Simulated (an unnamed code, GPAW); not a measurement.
# Optical spectrum of BaHfP2 (model structure), level by level

Aim: to see which settings the spectrum of BaHfP2 (model structure) depends on. The cell was made here by substitution or stacking, whether or not such a phase is known. It was built so: All N replaced by P and Sr replaced by Ba in the R-3m structure of SrHfN2. The cell is first relaxed with the unnamed code.

Calculated with GPAW 26.7.0; DFT, PBE, plane-wave PAW (GPAW data sets), scalar-relativistic, RPA, optical limit.

Report form: the programs' logs are mostly left out.

## Step 1: The starting structure

It takes space group R-3m (No. 166, trigonal). Conventional cell: a = 3.900 Å, b = 3.900 Å, c = 20.639 Å, α = 90.00°, β = 90.00°, γ = 120.00°. Nearest to Hf lie 6 P at 2.63 Å. Ba has 6 P at 3.06 Å nearest. P has 3 Hf at 2.63 Å and 3 Ba at 3.06 Å nearest. All N replaced by P and Sr replaced by Ba in the R-3m structure of SrHfN2. Farther neighbours are not listed.

## Step 2: Relaxation

Spectra hang on bond lengths, so the cell is first brought to its minimum.

This step: DFT, PBE, plane-wave PAW, default files, scalar-relativistic, relaxation (unnamed code).

File input.yaml:

```yaml
crystal:
  lattice:
    - [1.9497858913, 1.1257094092, 6.87973097]
    - [-1.9497858913, 1.1257094092, 6.87973097]
    - [0.0, -2.2514188185, 6.87973097]
  atoms:
    - { symbol: Hf, position: [0.5, 0.5, 0.5] }
    - { symbol: Ba, position: [0.0, 0.0, 0.0] }
    - { symbol: P, position: [0.767368, 0.767368, 0.767368] }
    - { symbol: P, position: [0.232632, 0.232632, 0.232632] }
kpoints:
  mp_grid: { grid: [7, 7, 7] }
scf:
  occupations: { method: fermi_dirac, width: 0.05 }
hamiltonian:
  xc: pbe
output:
  forces: true
  stress: true
relax:
  f_tol: 0.02
  max_steps: 50
  cell: {}
```

Run with:

```
$ dft run input.yaml --threads 1 --pin off --max-ram 4096MiB --backend cpu --events-out ev --progress --plain --runs-dir out
```

Run time: 32 s. Hardware: 1 thread of Arm Neoverse V2, shared host; peak memory 0.44 GiB.

Relaxation path:

```csv
step,energy less that of the first step (eV),largest force component (eV/Å),pressure (GPa),volume (Å³)
1,0.0000,0.0354,7.27,90.60
2,-0.1761,0.0697,-0.87,99.31
3,-0.1797,0.0196,-0.09,98.25
4,-0.1798,0.0128,0.02,98.17
5,-0.1798,0.0001,0.00,98.17
6*,-0.1811,0.0004,0.02,98.17
```

Relaxation steps marked * repeat the geometry before them on a plane-wave basis chosen anew for their cell, so energy and pressure can jump there.

Forces are held to the 12 operations that the run works with; a distortion that breaks them can't arise in this run.

| conventional cell, symmetrised | before | after | change |
| --- | --- | --- | --- |
| a (Å) | 3.900 | 3.965 | +1.7 % |
| b (Å) | 3.900 | 3.965 | +1.7 % |
| c (Å) | 20.639 | 21.629 | +4.8 % |
| volume (Å³/atom) | 22.65 | 24.54 | +8.4 % |

The atoms that moved most (Å, as changes of fractional coordinates times the final cell):

| atom | dx | dy | dz | length |
| --- | --- | --- | --- | --- |
| P4 | 0.000 | 0.000 | -0.018 | 0.018 |
| P3 | 0.000 | 0.000 | 0.018 | 0.018 |

Final coordinates:

```xyz
4
Lattice="1.9826 1.1447 7.2096 -1.9826 1.1447 7.2096 0.0000 -2.2893 7.2096" Properties=species:S:1:pos:R:3 pbc="T T T"
Hf    0.0000    0.0000   10.8145
Ba    0.0000    0.0000    0.0000
P     0.0000    0.0000   16.6152
P     0.0000    0.0000    5.0138
```

The relaxation ends with a largest force component of 3.6e-4 eV/Å and a pressure of 0.02 GPa.

## Step 3: Ground state

First the ground state: is it a metal or has it a gap?

This step: DFT, PBE, plane-wave PAW (GPAW data sets), scalar-relativistic, ground state (GPAW 26.7.0).

File gs.py:

```python
from ase import Atoms
from ase.dft.bandgap import bandgap
from gpaw import GPAW, PW, FermiDirac

atoms = Atoms(['Hf', 'Ba', 'P', 'P'],
              cell=[[1.982611029273, 1.144661011432, 7.209644667503],
                    [-1.982611029273, 1.144661011432, 7.209644667503],
                    [0.000000000000, -2.289322022915, 7.209644667495]],
              scaled_positions=[[0.500000000000, 0.500000000000, 0.500000000000],
                                [0.000000000000, 0.000000000000, 0.000000000000],
                                [0.768192299000, 0.768192299000, 0.768192299000],
                                [0.231807701000, 0.231807701000, 0.231807701000]],
              pbc=[True, True, True])
atoms.calc = GPAW(mode=PW(500), xc='PBE', kpts={'size': (7, 7, 7), 'gamma': True},
                  occupations=FermiDirac(0.05), maxiter=150, txt='gs.txt')
print('energy (eV)', atoms.get_potential_energy())
print('Fermi level (eV)', atoms.calc.get_fermi_level())
print('valence electrons', atoms.calc.get_number_of_electrons())
print('gap (eV)', bandgap(atoms.calc, output=None)[0])
print('direct gap (eV)', bandgap(atoms.calc, direct=True, output=None)[0])
atoms.calc.write('gs.gpw')
```

Run with:

```
$ OMP_NUM_THREADS=1 python gs.py
```

Read-outs, printed or worked out from the files:

- energy: -24.59 eV
- Fermi energy: 7.685 eV
- electrons: 32

There are states at the Fermi level within the smearing, so the occupations stay smeared and the carriers get a Drude term.

## Step 4: Bands for the response

The response needs many more empty bands than the density does.

This step: DFT, PBE, plane-wave PAW (GPAW data sets), scalar-relativistic, bands at fixed density (GPAW 26.7.0).

File nscf.py:

```python
from ase.dft.bandgap import bandgap
from gpaw import GPAW, FermiDirac

calc = GPAW('gs.gpw').fixed_density(kpts={'size': (9, 9, 9), 'gamma': True}, nbands=69, convergence={'bands': 63},
                                    occupations=FermiDirac(0.05), txt='nscf.txt')
print('gap (eV)', bandgap(calc, output=None)[0])
print('direct gap (eV)', bandgap(calc, direct=True, output=None)[0])
print('top band over the Fermi level (eV)', min(calc.get_eigenvalues(kpt=k)[62] for k in range(len(calc.get_ibz_k_points()))) - calc.get_fermi_level())
calc.write('full.gpw', mode='all')
```

Run with:

```
$ OMP_NUM_THREADS=1 python nscf.py
```

## Step 5: Dielectric function, RPA

Transitions between filled and empty bands, summed over the zone, give the optical response, so mesh, band count and broadening shape it.

The induced potential is part of this response.

This step: DFT, PBE, plane-wave PAW (GPAW data sets), scalar-relativistic, RPA, optical limit (GPAW 26.7.0).

File df.py:

```python
from gpaw.response.df import DielectricFunction

df = DielectricFunction('full.gpw', frequencies={'type': 'nonlinear', 'domega0': 0.03, 'omega2': 8},
                        ecut=60,
                        eta=0.1,
                        nbands=63,
                        rate=0.1,
                        txt='df.txt')
for direction in ['x', 'z']:
    df.get_dielectric_function(xc='RPA', direction=direction, filename=f'df_{direction}.csv')
```

Run with:

```
$ OMP_NUM_THREADS=1 python df.py
```

Sum at mesh points, not converged in k. The Im ε by photon energy; read off at these points:

| photon energy (eV) | E ∥ x | E ∥ z |
| --- | --- | --- |
| 0.50 | 10.2 | 14.8 |
| 1.00 | 21.3 | 14.2 |
| 1.08 | 21.9 | 16.0 |
| 1.50 | 18.1 | 6.64 |
| 2.00 | 12.0 | 4.99 |
| 2.50 | 6.35 | 4.73 |
| 3.00 | 8.22 | 5.50 |
| 3.50 | 8.74 | 5.93 |
| 4.00 | 8.55 | 6.04 |
| 4.16 | 9.25 | 6.31 |
| 4.50 | 7.95 | 6.39 |
| 5.00 | 8.22 | 7.13 |
| 5.50 | 8.32 | 8.87 |
| 6.00 | 5.71 | 8.03 |
| 6.50 | 5.24 | 8.98 |
| 6.82 | 5.18 | 9.14 |
| 7.00 | 4.64 | 8.71 |
| 7.50 | 3.88 | 5.73 |
| 8.00 | 3.66 | 3.75 |
| 8.50 | 2.59 | 2.72 |
| 9.00 | 2.09 | 2.05 |
| 9.50 | 1.72 | 1.47 |
| 10.00 | 1.38 | 1.45 |
| 10.50 | 1.26 | 1.13 |
| 11.00 | 1.29 | 0.986 |
| 11.50 | 1.22 | 1.15 |
| 12.00 | 1.21 | 1.20 |
| 12.50 | 1.24 | 1.39 |
| 13.00 | 1.13 | 1.28 |
| 13.50 | 1.11 | 1.56 |
| 14.00 | 0.982 | 1.45 |
| 14.50 | 1.07 | 1.32 |
| 15.00 | 0.950 | 1.21 |
| 15.50 | 0.961 | 1.15 |
| 16.00 | 0.909 | 0.976 |
| 16.50 | 0.875 | 0.814 |
| 17.00 | 0.833 | 0.769 |
| 17.50 | 0.773 | 0.580 |
| 18.00 | 0.719 | 0.548 |
| 18.50 | 0.660 | 0.557 |
| 19.00 | 0.726 | 0.467 |
| 19.50 | 0.612 | 0.401 |
| 20.00 | 0.507 | 0.342 |
| 20.50 | 0.494 | 0.337 |
| 21.00 | 0.521 | 0.289 |
| 21.50 | 0.509 | 0.287 |

The most distinct maxima of the Im ε (E ∥ x) lie at 1.04 and 4.16 eV, the highest at 1.04 eV.

## Step 6: ALDA kernel

ALDA on top of RPA lets exchange and correlation respond too.

This step: DFT, PBE, plane-wave PAW (GPAW data sets), scalar-relativistic, linear-response TDDFT with the ALDA kernel, optical limit (GPAW 26.7.0).

Changes to df.py since step 5:

```diff
@@ -9,2 +9,2 @@
 for direction in ['x', 'z']:
-    df.get_dielectric_function(xc='RPA', direction=direction, filename=f'df_{direction}.csv')
+    df.get_dielectric_function(xc='ALDA', direction=direction, filename=f'df_{direction}.csv')
```

Run with:

```
$ OMP_NUM_THREADS=1 python df.py
```

The runs together, line E ∥ x. The Im ε, E ∥ x by photon energy; read off at these points:

| photon energy (eV) | base run | ALDA kernel |
| --- | --- | --- |
| 0.50 | 10.2 | 10.3 |
| 1.00 | 21.3 | 21.9 |
| 1.50 | 18.1 | 18.5 |
| 2.00 | 12.0 | 12.0 |
| 2.50 | 6.35 | 6.45 |
| 3.00 | 8.22 | 8.46 |
| 3.50 | 8.74 | 9.21 |
| 4.00 | 8.55 | 9.24 |
| 4.16 | 9.25 | 9.95 |
| 4.50 | 7.95 | 8.50 |
| 5.00 | 8.22 | 8.75 |
| 5.50 | 8.32 | 8.57 |
| 6.00 | 5.71 | 5.78 |
| 6.50 | 5.24 | 5.43 |
| 7.00 | 4.64 | 4.71 |
| 7.50 | 3.88 | 3.78 |
| 8.00 | 3.66 | 3.66 |
| 8.50 | 2.59 | 2.44 |
| 9.00 | 2.09 | 2.00 |
| 9.50 | 1.72 | 1.64 |
| 10.00 | 1.38 | 1.38 |
| 10.50 | 1.26 | 1.29 |
| 11.00 | 1.29 | 1.30 |
| 11.50 | 1.22 | 1.25 |
| 12.00 | 1.21 | 1.25 |
| 12.50 | 1.24 | 1.29 |
| 13.00 | 1.13 | 1.20 |
| 13.50 | 1.11 | 1.22 |
| 14.00 | 0.982 | 1.07 |
| 14.50 | 1.07 | 1.14 |
| 15.00 | 0.950 | 1.000 |
| 15.50 | 0.961 | 1.02 |
| 16.00 | 0.909 | 0.949 |
| 16.50 | 0.875 | 0.889 |
| 17.00 | 0.833 | 0.840 |
| 17.50 | 0.773 | 0.772 |
| 18.00 | 0.719 | 0.720 |
| 18.50 | 0.660 | 0.684 |
| 19.00 | 0.726 | 0.756 |
| 19.50 | 0.612 | 0.618 |
| 20.00 | 0.507 | 0.499 |
| 20.50 | 0.494 | 0.510 |
| 21.00 | 0.521 | 0.552 |
| 21.50 | 0.509 | 0.512 |

## Step 7: What came out

In words: The carriers' damping of 0.1 eV is typed, not computed; it shapes the response at the lowest energies. Spin-orbit coupling is left out although heavy atoms are present. In this version of GPAW the matrix elements of the optical limit are incomplete, which can lower ε − 1 by up to a tenth where first-row anions or d states rule, and shift it by more in d metals. GPAW's carrier term has the form −ωp²/(ω + i·rate)², which damps like twice the rate and fails at low energy, so the curves leave the lowest energies out. In the base run the sum runs over mesh points 0.21 Å⁻¹ apart with no interpolation, so peaks are partly noise of the mesh, and the Drude plasma energy, a sum over the Fermi surface, isn't converged.

[Machine, clock and banner lines and Python warnings are left out of the logs.]

[Logs are printed without paths, hosts, clocks, repeated set-up lines and the standing remarks that a program may print on its own settings, such as how far it seeks lower states.]

[Hosts, paths, dates, database ids (printed as entryN), source tags and the programs' standing remarks are cut or masked in the printed files.]
